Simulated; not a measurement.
## Se_O (+1) in a 72-atom cell of SnO2 (P4_2/mnm)

Wanted: the geometry of Se_O at charge +1 in SnO2 (P4_2/mnm), and the states that it brings. We take a cell of 72 host atoms with 1 O taken out and 1 Se put in.

Method: plane-wave PAW DFT, r2SCAN; relaxation and single points of a defect supercell at fixed charge in a uniform background.

## Step 1: Starting point

The cell holds 72 atoms: 24 Sn, 47 O and 1 Se. Its edges and angles: a = 9.516 Å, b = 9.516 Å, c = 9.602 Å, α = 90.0°, β = 90.0°, γ = 90.0°. It derives from SnO2 (space group P4_2/mnm). Nearest the centre at fractional (0.403, 0.597, 0.500): Se28 at 0.00 Å, Sn25 at 2.06 Å, Sn62 at 2.07 Å, Sn68 at 2.07 Å, O45 at 2.61 Å, O65 at 2.92 Å, O71 at 2.92 Å, O30 at 2.92 Å. The cell carries charge +1.

Known beforehand: the electronic dielectric constant, (4.60, 4.60, 4.91), and the static one, (13.48, 13.48, 10.42), from a response run on this crystal (DFPT, PBEsol) at that run's own cell.

The cell's shortest repeat is 9.5 Å.

Spin is on, and the cell's moment is fixed at 1 μB.

## Step 2: Geometry, r2SCAN

Random displacements of about 0.05 Å break the site symmetry at the start, so that the relaxation can reach a distorted minimum if there is one. Forces are taken at one point at (¼, ¼, ¼). The cell holds 1 electron fewer than the neutral one, with a uniform background that keeps it neutral on the whole. The electron count is odd, so at least one spin is unpaired; this run locks the moment at 1 μB.

The input, qp1_M1.relax/input.yaml:

```yaml
crystal:
  lattice:
    - [9.51550307, 0.0, 0.0]
    - [0.0, 9.51550307, 0.0]
    - [0.0, 0.0, 9.60204439]
  atoms:
    - { symbol: Sn, position: [0.25, 0.25, 0.16666667] }
    - { symbol: Sn, position: [0.0, 0.0, 0.0] }
    - { symbol: O, position: [0.09702862, 0.40297138, 0.16666667] }
    - { symbol: O, position: [0.40297138, 0.09702862, 0.16666667] }
    - { symbol: O, position: [0.15297138, 0.15297138, 0.0] }
    - { symbol: O, position: [0.34702862, 0.34702862, 0.0] }
    - { symbol: Sn, position: [0.25, 0.25, 0.5] }
    - { symbol: Sn, position: [0.0, 0.0, 0.33333333] }
    - { symbol: O, position: [0.09702862, 0.40297138, 0.5] }
    - { symbol: O, position: [0.40297138, 0.09702862, 0.5] }
    - { symbol: O, position: [0.15297138, 0.15297138, 0.33333333] }
    - { symbol: O, position: [0.34702862, 0.34702862, 0.33333333] }
    - { symbol: Sn, position: [0.25, 0.25, 0.83333333] }
    - { symbol: Sn, position: [0.0, 0.0, 0.66666667] }
    - { symbol: O, position: [0.09702862, 0.40297138, 0.83333333] }
    - { symbol: O, position: [0.40297138, 0.09702862, 0.83333333] }
    - { symbol: O, position: [0.15297138, 0.15297138, 0.66666667] }
    - { symbol: O, position: [0.34702862, 0.34702862, 0.66666667] }
    - { symbol: Sn, position: [0.25, 0.75, 0.16666667] }
    - { symbol: Sn, position: [0.0, 0.5, 0.0] }
    - { symbol: O, position: [0.09702862, 0.90297138, 0.16666667] }
    - { symbol: O, position: [0.40297138, 0.59702862, 0.16666667] }
    - { symbol: O, position: [0.15297138, 0.65297138, 0.0] }
    - { symbol: O, position: [0.34702862, 0.84702862, 0.0] }
    - { symbol: Sn, position: [0.25, 0.75, 0.5] }
    - { symbol: Sn, position: [0.0, 0.5, 0.33333333] }
    - { symbol: O, position: [0.09702862, 0.90297138, 0.5] }
    - { symbol: Se, position: [0.40297138, 0.59702862, 0.5] }
    - { symbol: O, position: [0.15297138, 0.65297138, 0.33333333] }
    - { symbol: O, position: [0.34702862, 0.84702862, 0.33333333] }
    - { symbol: Sn, position: [0.25, 0.75, 0.83333333] }
    - { symbol: Sn, position: [0.0, 0.5, 0.66666667] }
    - { symbol: O, position: [0.09702862, 0.90297138, 0.83333333] }
    - { symbol: O, position: [0.40297138, 0.59702862, 0.83333333] }
    - { symbol: O, position: [0.15297138, 0.65297138, 0.66666667] }
    - { symbol: O, position: [0.34702862, 0.84702862, 0.66666667] }
    - { symbol: Sn, position: [0.75, 0.25, 0.16666667] }
    - { symbol: Sn, position: [0.5, 0.0, 0.0] }
    - { symbol: O, position: [0.59702862, 0.40297138, 0.16666667] }
    - { symbol: O, position: [0.90297138, 0.09702862, 0.16666667] }
    - { symbol: O, position: [0.65297138, 0.15297138, 0.0] }
    - { symbol: O, position: [0.84702862, 0.34702862, 0.0] }
    - { symbol: Sn, position: [0.75, 0.25, 0.5] }
    - { symbol: Sn, position: [0.5, 0.0, 0.33333333] }
    - { symbol: O, position: [0.59702862, 0.40297138, 0.5] }
    - { symbol: O, position: [0.90297138, 0.09702862, 0.5] }
    - { symbol: O, position: [0.65297138, 0.15297138, 0.33333333] }
    - { symbol: O, position: [0.84702862, 0.34702862, 0.33333333] }
    - { symbol: Sn, position: [0.75, 0.25, 0.83333333] }
    - { symbol: Sn, position: [0.5, 0.0, 0.66666667] }
    - { symbol: O, position: [0.59702862, 0.40297138, 0.83333333] }
    - { symbol: O, position: [0.90297138, 0.09702862, 0.83333333] }
    - { symbol: O, position: [0.65297138, 0.15297138, 0.66666667] }
    - { symbol: O, position: [0.84702862, 0.34702862, 0.66666667] }
    - { symbol: Sn, position: [0.75, 0.75, 0.16666667] }
    - { symbol: Sn, position: [0.5, 0.5, 0.0] }
    - { symbol: O, position: [0.59702862, 0.90297138, 0.16666667] }
    - { symbol: O, position: [0.90297138, 0.59702862, 0.16666667] }
    - { symbol: O, position: [0.65297138, 0.65297138, 0.0] }
    - { symbol: O, position: [0.84702862, 0.84702862, 0.0] }
    - { symbol: Sn, position: [0.75, 0.75, 0.5] }
    - { symbol: Sn, position: [0.5, 0.5, 0.33333333] }
    - { symbol: O, position: [0.59702862, 0.90297138, 0.5] }
    - { symbol: O, position: [0.90297138, 0.59702862, 0.5] }
    - { symbol: O, position: [0.65297138, 0.65297138, 0.33333333] }
    - { symbol: O, position: [0.84702862, 0.84702862, 0.33333333] }
    - { symbol: Sn, position: [0.75, 0.75, 0.83333333] }
    - { symbol: Sn, position: [0.5, 0.5, 0.66666667] }
    - { symbol: O, position: [0.59702862, 0.90297138, 0.83333333] }
    - { symbol: O, position: [0.90297138, 0.59702862, 0.83333333] }
    - { symbol: O, position: [0.65297138, 0.65297138, 0.66666667] }
    - { symbol: O, position: [0.84702862, 0.84702862, 0.66666667] }
  host:
    repeats: [2, 2, 3]
    atoms:
      - { symbol: Sn, position: [0.5, 0.5, 0.5] }
      - { symbol: Sn, position: [0.0, 0.0, 0.0] }
      - { symbol: O, position: [0.19405723, 0.80594277, 0.5] }
      - { symbol: O, position: [0.80594277, 0.19405723, 0.5] }
      - { symbol: O, position: [0.30594277, 0.30594277, 0.0] }
      - { symbol: O, position: [0.69405723, 0.69405723, 0.0] }
total_charge: 1
basis:
  ecutwfc: 500
  xc_grid: 2
hamiltonian:
  xc: r2scan
  pseudopotentials: { kind: paw, paw: { folder: soft_1 } }
kpoints:
  mp_grid: { grid: [1, 1, 1], shift: [0.25, 0.25, 0.25] }
magnetization:
  spin_polarized: true
  initial_magnetization: 1
  spin_locking: { lock_magnetization: hard }
scf:
  occupations: { method: fixed }
  max_iter: 100
output:
  forces: true
  charged_corrections:
    epsilon: [4.6, 4.6, 4.91]
    static_epsilon: [13.48, 13.48, 10.42]
    defect_position: [0.402971, 0.597029, 0.5]
relax:
  f_tol: 0.02
  max_steps: 80
  random_displacement: { amplitude: 0.05, seed: 2845 }
checkpoint:
  write: "../qp1_M1.relax.run"
  compress: false
  write_wavefunctions: true
  write_every: 100000
```

Started as:

```sh
> dft run input.yaml --threads 4 --pin off --max-ram 15073MiB --backend cpu --events-out ev --progress --plain --runs-dir out
```

Numbers of over 12 decimals in the logs are rounded to 6 here.

The log of the run:

```text
[... repeated set-up lines and file paths are left out, and long positions are rounded to six places ...]
Warning: This run holds its total moment fixed (magnetization.spin_locking.lock_magnetization: hard) and mixes its density by anderson or broyden (scf.mixing.algorithm, typed or taken by auto). [...]
Engine: dft, x86_64-unknown-linux-gnu
Pseudopotentials: kind: paw
Pseudopotential: Sn, paw, valence charge 14, recommended cutoff 500 eV (meta_gga), soft_1/Sn.paw
Pseudopotential: O, paw, valence charge 6, recommended cutoff 500 eV (meta_gga), soft_1/O.paw
Pseudopotential: Se, paw, valence charge 16, recommended cutoff 500 eV (meta_gga), soft_1/Se.paw
Functional definition: r2SCAN
  parameter k0 = 0.174
  parameter k1 = 0.065
  parameter a1 = 4.9479
  exchange = r2scan_x(k0 = k0, k1 = k1, a1 = a1)
  correlation = r2scan_c
Crystal: 72 atoms, lattice volume = 869.415 Å³
Basis set: ecut = 500 eV, 22119 PW (Γ), exchange–correlation on 144×144×144 points (8 copies of the dense FFT grid, shifted against one another)
Bands: 389, of which v1, the nominal top of the filled ones, is band 317 counted from 1 (316 counted from 0)
Symmetry: 1 space group operations
k-points: 1
Non-local potential: Sn, projectors of the file, l = 0: 2, l = 1: 2, l = 2: 2, l = 3: 1
Non-local potential: O, projectors of the file, l = 0: 2, l = 1: 2, l = 2: 1
Non-local potential: Se, projectors of the file, l = 0: 2, l = 1: 2, l = 2: 3, l = 3: 1
PAW form: soft (Blöchl's): semilocal exchange-correlation on the pseudo side does not see the compensation charge
PAW frozen core: Sn, regenerated for the run's functional (the file was generated under x = pbe(κ = 0.804, μ = 0.219515), c = pbe(β = 0.066725))
PAW frozen core: O, regenerated for the run's functional (the file was generated under x = pbe(κ = 0.804, μ = 0.219515), c = pbe(β = 0.066725))
PAW frozen core: Se, regenerated for the run's functional (the file was generated under x = pbe(κ = 0.804, μ = 0.219515), c = pbe(β = 0.066725))
PAW one-centre angular grid: Sn, 590 points (default); XC on 160 Gauss nodes
PAW one-centre angular grid: O, 302 points (default); XC on 160 Gauss nodes
PAW one-centre angular grid: Se, 590 points (default); XC on 160 Gauss nodes
Initial density: superposition of atomic densities (chi_scale 0.1, normalization cell, long waves kept (reshape's long-wave potential 0.37 eV rms))
Starting moments: Σ|m| = 1 μB on 72 of 72 sites
Initial wavefunctions: pseudopotential atomic-orbital guess
Functional: x = r2scan, c = r2scan; τ floored in thin density (d = 2e-4 eV/Å³)
SCF iter   1: F=—  HF=-177143.522071 eV  |F-HF|=—  |Δ(HF+E_count)|=         —  Δρ=4.23e-2 (↑4.23e-2 ↓4.21e-2)  dr2=5.23e1  dr2_τ=1.50e0  dr2_m=1.12e-1  M=1.000 μB ∫|m|=1.062 μB  β_m=1.20  ethr=3.10e-3  ⟨swp⟩=5.0  Hψ=2641  notcnv=0  defer=136
preconditioner: auto → Resta (q_TF=auto, 2.588 Å⁻¹)  ε∞=3.2  [insulator: Δε(μ)=0.219 eV  Ē_g=21.026 eV  n_scr=250 (ndim 8)  ℏωp=31.4 eV  f_vac=0.000  ε∞_Penn≈3.2]
spin=Collinear: Resta preconditioning applied to the charge; magnetization (m = ρ↑ − ρ↓) channel mixes plain (no charge-response kernel on spin).
SCF iter   2: F=—  HF=-177138.672213 eV  |F-HF|=—  |Δ(HF+E_count)|=    4.85e0  Δρ=2.75e-2 (↑2.75e-2 ↓2.74e-2)  dr2=2.02e1  dr2_τ=1.29e-1  dr2_m=3.35e-2  M=1.000 μB ∫|m|=1.177 μB  β_m=1.20  ethr=3.10e-3  ⟨swp⟩=3.0  Hψ=1485  notcnv=0  defer=139  κ⁻¹=1.0e0(r=1)
SCF iter   3: F=—  HF=-177138.332331 eV  |F-HF|=—  |Δ(HF+E_count)|=   3.40e-1  Δρ=1.39e-2 (↑1.38e-2 ↓1.39e-2)  dr2=3.75e0  dr2_τ=4.71e-2  dr2_m=1.54e-2  M=1.000 μB ∫|m|=1.206 μB  β_m=1.20  ethr=3.10e-3  ⟨swp⟩=3.0  Hψ=1272  notcnv=0  defer=141  κ⁻¹=1.1e-1(r=2)
SCF iter   4: F=—  HF=-177138.547251 eV  |F-HF|=—  |Δ(HF+E_count)|=   2.15e-1  Δρ=6.96e-3 (↑6.96e-3 ↓6.92e-3)  dr2=7.69e-1  dr2_τ=1.82e-2  dr2_m=3.78e-3  M=1.000 μB ∫|m|=1.201 μB  β_m=1.20  ethr=5.92e-4  ⟨swp⟩=3.5  Hψ=1281  notcnv=0  defer=141  κ⁻¹=2.3e-2(r=3)
SCF iter   5: F=—  HF=-177138.631655 eV  |F-HF|=—  |Δ(HF+E_count)|=   8.44e-2  Δρ=2.88e-3 (↑2.85e-3 ↓2.88e-3)  dr2=1.47e-1  dr2_τ=3.96e-3  dr2_m=1.78e-3  M=1.000 μB ∫|m|=1.185 μB  β_m=1.20  ethr=1.21e-4  ⟨swp⟩=2.0  Hψ=1166  notcnv=0  defer=141  κ⁻¹=6.8e-3(r=4)
SCF iter   6: F=—  HF=-177138.673896 eV  |F-HF|=—  |Δ(HF+E_count)|=   4.22e-2  Δρ=1.18e-3 (↑1.05e-3 ↓1.18e-3)  dr2=2.42e-2  dr2_τ=5.84e-4  dr2_m=4.15e-4  M=1.000 μB ∫|m|=1.176 μB  β_m=1.20  ethr=2.32e-5  ⟨swp⟩=2.0  Hψ=790  notcnv=0  defer=141  κ⁻¹=1.1e-3(r=5)
SCF iter   7: F=—  HF=-177138.683388 eV  |F-HF|=—  |Δ(HF+E_count)|=   9.49e-3  Δρ=6.02e-4 (↑6.02e-4 ↓5.82e-4)  dr2=6.16e-3  dr2_τ=1.58e-4  dr2_m=7.67e-5  M=1.000 μB ∫|m|=1.180 μB  β_m=1.20  ethr=3.83e-6  ⟨swp⟩=2.0  Hψ=1279  notcnv=0  defer=141  κ⁻¹=2.4e-4(r=6)
SCF iter   8: F=—  HF=-177138.687333 eV  |F-HF|=—  |Δ(HF+E_count)|=   3.95e-3  Δρ=3.78e-4 (↑3.39e-4 ↓3.78e-4)  dr2=2.19e-3  dr2_τ=5.37e-5  dr2_m=7.49e-5  M=1.000 μB ∫|m|=1.185 μB  β_m=1.20  ethr=9.73e-7  ⟨swp⟩=2.5  Hψ=1106  notcnv=0  defer=141  κ⁻¹=7.0e-5(r=7)
SCF iter   9: F=—  HF=-177138.688081 eV  |F-HF|=—  |Δ(HF+E_count)|=   7.48e-4  Δρ=2.10e-4 (↑2.10e-4 ↓2.03e-4)  dr2=6.78e-4  dr2_τ=1.71e-5  dr2_m=7.47e-6  M=1.000 μB ∫|m|=1.185 μB  β_m=1.20  ethr=3.45e-7  ⟨swp⟩=2.0  Hψ=931  notcnv=0  defer=141  κ⁻¹=2.9e-5(r=8)
SCF iter  10: F=—  HF=-177138.688419 eV  |F-HF|=—  |Δ(HF+E_count)|=   3.38e-4  Δρ=9.22e-5 (↑6.64e-5 ↓9.22e-5)  dr2=1.80e-4  dr2_τ=2.63e-6  dr2_m=8.08e-6  M=1.000 μB ∫|m|=1.186 μB  β_m=1.20  ethr=1.07e-7  ⟨swp⟩=2.0  Hψ=1265  notcnv=0  defer=141  κ⁻¹=7.7e-6(r=8)
SCF iter  11: F=—  HF=-177138.688428 eV  |F-HF|=—  |Δ(HF+E_count)|=   9.00e-6  Δρ=4.00e-5 (↑3.61e-5 ↓4.00e-5)  dr2=3.95e-5  dr2_τ=4.71e-7  dr2_m=6.53e-7  M=1.000 μB ∫|m|=1.186 μB  β_m=1.20  ethr=2.85e-8  ⟨swp⟩=2.5  Hψ=936  notcnv=0  defer=141  κ⁻¹=1.3e-5(r=8)
SCF iter  12: F=—  HF=-177138.688436 eV  |F-HF|=—  |Δ(HF+E_count)|=   7.70e-6  Δρ=1.96e-5 (↑1.80e-5 ↓1.96e-5)  dr2=9.73e-6  dr2_τ=1.04e-7  dr2_m=3.28e-7  M=1.000 μB ∫|m|=1.186 μB  β_m=1.20  ethr=1.58e-9  ⟨swp⟩=4.0  Hψ=2258  notcnv=0  κ⁻¹=2.5e-5(r=8)
SCF iter  13: F=-177138.688439 eV  HF=-177138.688439 eV  |F-HF|=6.47e-8  |Δ(HF+E_count)|=   2.80e-6  Δρ=1.00e-5 (↑9.37e-6 ↓1.00e-5)  dr2=2.03e-6  dr2_τ=3.55e-8  dr2_m=1.49e-8  M=1.000 μB ∫|m|=1.186 μB  ethr=1.54e-9  ⟨swp⟩=4.0  Hψ=2058  notcnv=0
SCF 1 converged in 13 iterations: F = -177138.688439 eV  dr2 = 2.03e-6
  greatest PAW one-centre occupation: 1.000 electrons in one spin orbital (limit 2), on the Se atom at site 27 (counted from 0), in its partial waves of l = 2
[...]
SCF iter   3: F=—  HF=-177147.117684 eV  |F-HF|=—  |Δ(HF+E_count)|=   7.17e-6  Δρ=8.73e-5 (↑8.73e-5 ↓8.72e-5)  dr2=1.26e-4  dr2_τ=1.95e-6  dr2_m=2.82e-8  M=1.000 μB ∫|m|=1.152 μB  β_m=1.20  ethr=6.51e-8  ⟨swp⟩=2.0  Hψ=1122  notcnv=0  defer=136  κ⁻¹=5.3e-2(r=2)
SCF iter   4: F=—  HF=-177147.117726 eV  |F-HF|=—  |Δ(HF+E_count)|=   4.24e-5  Δρ=2.89e-5 (↑2.89e-5 ↓2.84e-5)  dr2=2.11e-5  dr2_τ=2.61e-7  dr2_m=8.33e-8  M=1.000 μB ∫|m|=1.152 μB  β_m=1.20  ethr=1.99e-8  ⟨swp⟩=2.0  Hψ=1264  notcnv=0  defer=136  κ⁻¹=1.9e-3(r=3)
SCF iter   5: F=—  HF=-177147.118803 eV  |F-HF|=—  |Δ(HF+E_count)|=   1.08e-3  Δρ=1.43e-5 (↑1.43e-5 ↓1.43e-5)  dr2=6.13e-6  dr2_τ=6.73e-8  dr2_m=1.91e-8  M=1.000 μB ∫|m|=1.152 μB  β_m=1.20  ethr=3.34e-9  ⟨swp⟩=2.0  Hψ=1199  notcnv=0  defer=136  κ⁻¹=6.6e-4(r=4)
SCF iter   6: F=—  HF=-177147.118805 eV  |F-HF|=—  |Δ(HF+E_count)|=   1.79e-6  Δρ=4.67e-6 (↑4.67e-6 ↓4.18e-6)  dr2=5.10e-7  dr2_τ=7.28e-9  dr2_m=2.37e-8  M=1.000 μB ∫|m|=1.152 μB  β_m=1.20  ethr=9.68e-10  ⟨swp⟩=2.0  Hψ=1265  notcnv=0  defer=136  κ⁻¹=2.4e-4(r=5)
SCF iter   7: F=—  HF=-177147.118805 eV  |F-HF|=—  |Δ(HF+E_count)|=   7.49e-8  Δρ=1.98e-6 (↑1.88e-6 ↓1.98e-6)  dr2=7.31e-8  dr2_τ=1.51e-9  dr2_m=2.16e-9  M=1.000 μB ∫|m|=1.152 μB  β_m=1.20  ethr=1.58e-11  ⟨swp⟩=2.5  Hψ=2641  notcnv=0  κ⁻¹=4.7e-5(r=6)
SCF iter   8: F=-177147.118805 eV  HF=-177147.118805 eV  |F-HF|=8.63e-8  |Δ(HF+E_count)|=   1.04e-7  Δρ=1.31e-6 (↑1.31e-6 ↓1.28e-6)  dr2=2.98e-8  dr2_τ=5.82e-10  dr2_m=1.40e-10  M=1.000 μB ∫|m|=1.152 μB  ethr=1.16e-11  ⟨swp⟩=3.5  Hψ=2043  notcnv=0
SCF 11 converged in 8 iterations: F = -177147.118805 eV  dr2 = 2.98e-8
relax step  11: F+E_penalty+E_count = -177147.11880544 eV  Δ(F+E_penalty+E_count) = -4.290e-4 eV  max|allowed force component| = 4.946e-3 eV/Å  Δτ_max = 0.0045 Å  (8 SCF iters, accepted)
NSCF: frozen V_eff on 1 k-points
the band table was solved once a step of the walk had ended and its energy, with any forces and stress, was formed, with the checks that follow a solve (3293 applications of the Hamiltonian). They found nothing against the state; [...]
iter 1 solved again at ethr=4.71e-12 eV; its pass at ethr=3.10e-3 eV (dr2=2.98e-8 eV) is discarded
SCF iter   1: F=—  HF=-177147.118805 eV  |F-HF|=—  |Δ(HF+E_count)|=         —  Δρ=1.30e-6 (↑1.30e-6 ↓1.28e-6)  dr2=2.98e-8  dr2_τ=5.81e-10  dr2_m=1.40e-10  M=1.000 μB ∫|m|=1.152 μB  β_m=1.20  ethr=4.71e-12  ⟨swp⟩=1.0  Hψ=2164  notcnv=0
SCF iter   2: F=-177147.118805 eV  HF=-177147.118805 eV  |F-HF|=4.77e-8  |Δ(HF+E_count)|=   4.58e-8  Δρ=1.01e-6 (↑1.00e-6 ↓1.01e-6)  dr2=1.93e-8  dr2_τ=3.26e-10  dr2_m=6.85e-12  M=1.000 μB ∫|m|=1.152 μB  ethr=4.71e-12  ⟨swp⟩=3.0  Hψ=1421  notcnv=0
SCF 12 converged in 2 iterations: F = -177147.118805 eV  dr2 = 1.93e-8
NSCF: frozen V_eff on 1 k-points
the band table was solved once a step of the walk had ended and its energy, with any forces and stress, was formed, with the checks that follow a solve (2432 applications of the Hamiltonian). They found nothing against the state; [...]
SCF converged after 2 iterations
Stability not checked: this state was not tested for a lower state beside it, because the mixer in use, unlike msr1, does not test its closes by its own steps (another_mixer; see scf.mixing.algorithm and scf.lower_state_search)
Magnetization: 1.0000 μB (317.0000 up, 316.0000 down)
Absolute magnetization: 1.1454 μB (∫|ρ↑−ρ↓|, with the PAW one-centre terms)
Spin contamination: 0.0044 ħ² per cell (⟨S²⟩ above its minimum at these occupations)
Per-site moments (μB) at R_I (Å): [(0.000234512, 0.846049), (-3.1953589384287974e-5, 0.840169), (0.000141767, 0.846902), [... 69 left out ...]
Free energy (F): -177147.118805 eV
Harris-Foulkes:  -177147.118805 eV  (|F-HF|=4.77e-8)
Internal energy: -177147.118805 eV  (E = F + TS)
E sigma→0 (E₀):  -177147.118805 eV
Fermi energy:    9.232169 (↑ 9.165594, ↓ 9.232169) eV
--- Per-component energies (eV) ---
  E_band       = -2149.933358
  E_kinetic    = 12203.520292
  E_local      = -40031.432098  (includes V_loc(G=0)·N_el)
  E_nonlocal   = 5569.166405
  E_hartree    = 18541.296963
  E_xc         = -6162.018312
  E_vxc        = -6900.903811  (∫ρ·V_xc dr)
  E_paw        = -115498.666815  (= ΣΔE_a)
  E_vpaw       = -10503.444610  (= ΣTr[D̂ρ^β])
  E_aug_tail   = 0.014832  (compensation charges beyond the density's cutoff)
  E_vtau       = 430.552029  (kinetic-family band-sum trace: ∫τ·v_τ [+ j·A + Jᵃ·Aᵃ] dr)
  E_ewald      = -51783.381789
  E_core_change = 14.381716  (= ΣΔE_core)
  E_smearing   = -0.000000  (= −TS)
  E_closure    = -0.000000  (closes the sum)
  E_deformation_potential = 17.915117  (in the stress; not in F)
  Σ components = -177147.118805   (vs F -177147.118805, Δ=0.00e0)
--- Forces (eV/Å), atoms counted from 1 ---
  atom   1  Sn     0.00022107     0.00089070     0.00001908
  atom   2  Sn     0.00284357     0.00046568    -0.00048106
  [... 22 atoms left out ...]
  atom  25  Sn    -0.00225424    -0.00052776     0.00198573
  [... 2 atoms left out ...]
  atom  28  Se     0.00329967    -0.00386519     0.00054118
  atom  29  O      0.00191122     0.00076670     0.00155467
  [... 5 atoms left out ...]
  atom  35  O      0.00174188     0.00082667    -0.00110631
  atom  36  O      0.00087214     0.00011101     0.00174395
  [... 8 atoms left out ...]
  atom  45  O      0.00192334    -0.00093682     0.00034419
  [... 16 atoms left out ...]
  atom  62  Sn    -0.00152723    -0.00213195    -0.00128893
  [... 2 atoms left out ...]
  atom  65  O      0.00268754     0.00366960    -0.00034515
  [... 2 atoms left out ...]
  atom  68  Sn    -0.00408630    -0.00200547     0.00035597
  [... 2 atoms left out ...]
  atom  71  O      0.00045644     0.00230275    -0.00266315
  [... 1 atom left out ...]
  max |Σ_I F_I| component: 3.73e-3 eV/Å
--- Charged-cell corrections in eV (Makov–Payne, q = +1.000 e, ε = [13.480, 13.480, 10.420]) ---
  F (periodic)     = -177147.118805  (uncorrected; the corrections below are reported, never added to it)
  E_corr1          = +0.171879  (monopole, q²α_M/2ε̄L, of the cell on which ε is isotropic)
  F Makov-Payne    = -177146.946926  (F + E_corr1; no measured alignment; for a localised charge, not one spread in a band: unchecked)
  no potential alignment in this run, which stands beside a crystal: run the host's input off dft write-host-input, and read the two finished runs by dft place-levels (neither reads a slab, a wire or a sheet, whose cell leaves a vacuum)
--- Band table (eV) ---
  k-point 0 ↑: bands = ["-38.4703", "-38.4349", "-38.3857", "-38.2599", [... 381 left out ...] "20.9945", "21.0587", "21.1032", "21.1346"]
  k-point 0 ↓: bands = ["-38.3170", "-38.3047", "-38.2573", "-38.2343", [... 381 left out ...] "21.0239", "21.0882", "21.1297", "21.1624"]
--- Relaxed structure (11 steps of the walk, 11 accepted, 0 SCFs on fresh bases) ---
  F+E_penalty+E_count = -177147.11880544 eV   max|allowed force component| = 4.946e-3 eV/Å
  atoms:
    - { symbol: Sn, position: [0.249802, 0.249115, 0.165858] }
    - { symbol: Sn, position: [0.003974, -0.004621, 0.000319] }
    [... 22 atoms left out ...]
    - { symbol: Sn, position: [0.214531, 0.774586, 0.500278] }
    [... 2 atoms left out ...]
    - { symbol: Se, position: [0.427838, 0.640132, 0.500076] }
    - { symbol: O, position: [0.148523, 0.655716, 0.333919] }
    [... 5 atoms left out ...]
    - { symbol: O, position: [0.148799, 0.655510, 0.666611] }
    - { symbol: O, position: [0.329804, 0.863093, 0.668265] }
    [... 8 atoms left out ...]
    - { symbol: O, position: [0.597498, 0.392639, 0.500272] }
    [... 16 atoms left out ...]
    - { symbol: Sn, position: [0.516390, 0.479752, 0.319954] }
    [... 2 atoms left out ...]
    - { symbol: O, position: [0.666982, 0.641293, 0.331827] }
    [... 2 atoms left out ...]
    - { symbol: Sn, position: [0.517004, 0.480149, 0.680574] }
    [... 2 atoms left out ...]
    - { symbol: O, position: [0.667692, 0.641134, 0.669295] }
    [... 1 atom left out ...]
```

Run time: 8.8 min. Hardware: 4 threads of Intel Xeon 6975P-C (Granite Rapids), shared host; peak memory 5.1 GiB.

(Part 1 of 2 ends here.)

[Logs are printed without paths, hosts, clocks, repeated set-up lines and the standing remarks that a program may print on its own settings, such as how far it seeks lower states.]

[Hosts, paths, dates, database ids (printed as entryN), source tags and the programs' standing remarks are cut or masked in the printed files.]

[A defect's name tells the site on which it was built; relaxed atoms can leave that site.]

[For some hosts the program warned that the k-mesh of the response run may be too coarse for force constants and the static dielectric constant; such warnings are not shown here.]
